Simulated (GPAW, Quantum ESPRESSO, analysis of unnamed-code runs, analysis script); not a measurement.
Computed results, one entry a study.

## Al2O3 (R-3c):V_O, transition levels from a 80-atom cell (Quantum ESPRESSO)

The cell holds 79 atoms: 32 Al and 47 O. Cell: a = 10.292 Å, b = 10.292 Å, c = 10.292 Å, α = 55.4°, β = 55.4°, γ = 55.4°. It derives from Al2O3 (space group R-3c). Nearest the centre at fractional (0.625, 0.278, 0.472): Al2 at 1.97 Å, Al41 at 1.97 Å, Al53 at 2.08 Å, Al52 at 2.08 Å, O16 at 2.47 Å, O79 at 2.47 Å, O18 at 2.60 Å, O57 at 2.60 Å. The cell carries charge +1.

| Property | Result |
| --- | --- |
| method | Quantum ESPRESSO plane-wave DFT, PBEsol, GBRV 1.5 PBEsol potentials; relaxation of all atoms of a defect supercell at fixed charge in a uniform background (and 2 further levels or steps) |
| program | Quantum ESPRESSO 7.5 and analysis script |
| settings of one run | k points one point (1/4, 1/4, 1/4), cutoff 544.228 eV, 193 bands, potential files O: o_pbesol_v1.2.uspp.F.UPF, Al: al_pbesol_v1.uspp.F.UPF, valence O: 6.0, Al: 3.0 e, potential kinds O: us, Al: us, pp set GBRV 1.5 PBEsol, ecut scale 0.9, cell from relaxed with Quantum ESPRESSO at this level in an earlier run |
| cost | 3 runs, 55 min in all on 4 MPI ranks of Arm Neoverse V1, shared host (the runs of this entry) |
| notes | The cell carries charge +1 in a uniform background. The program’s warnings: negative rho and the system is metallic, specify occupations. Limits: one k-point off the zone centre stands for the whole zone; PBEsol makes the gap too small and tends to spread out bound carriers. |
| gap of the host | 5.99 eV |
| level (plus 2/plus 1) | 2.37 eV above the valence top |
| level (plus 1/0) | 2.76 eV above the valence top |
| formation energy at charge plus 2, Fermi level at the valence top, the exchanged atoms from their elements | 1.69 eV |
| formation energy at charge plus 1, Fermi level at the valence top, the exchanged atoms from their elements | 4.06 eV |
| formation energy at charge 0, Fermi level at the valence top, the exchanged atoms from their elements | 6.82 eV |

With Quantum ESPRESSO, V_O has (+2/+1) at 2.37 and (+1/0) at 2.76 eV above the valence top, in a gap of 5.99 eV (charges 0 to +2 were run). The largest correction, 0.500 eV at charge +2, is 0.908 eV from the point charge and -0.409 eV from the shift.

[Hosts, paths, dates, database ids (printed as entryN), source tags and the programs' standing remarks are cut or masked in the printed files.]
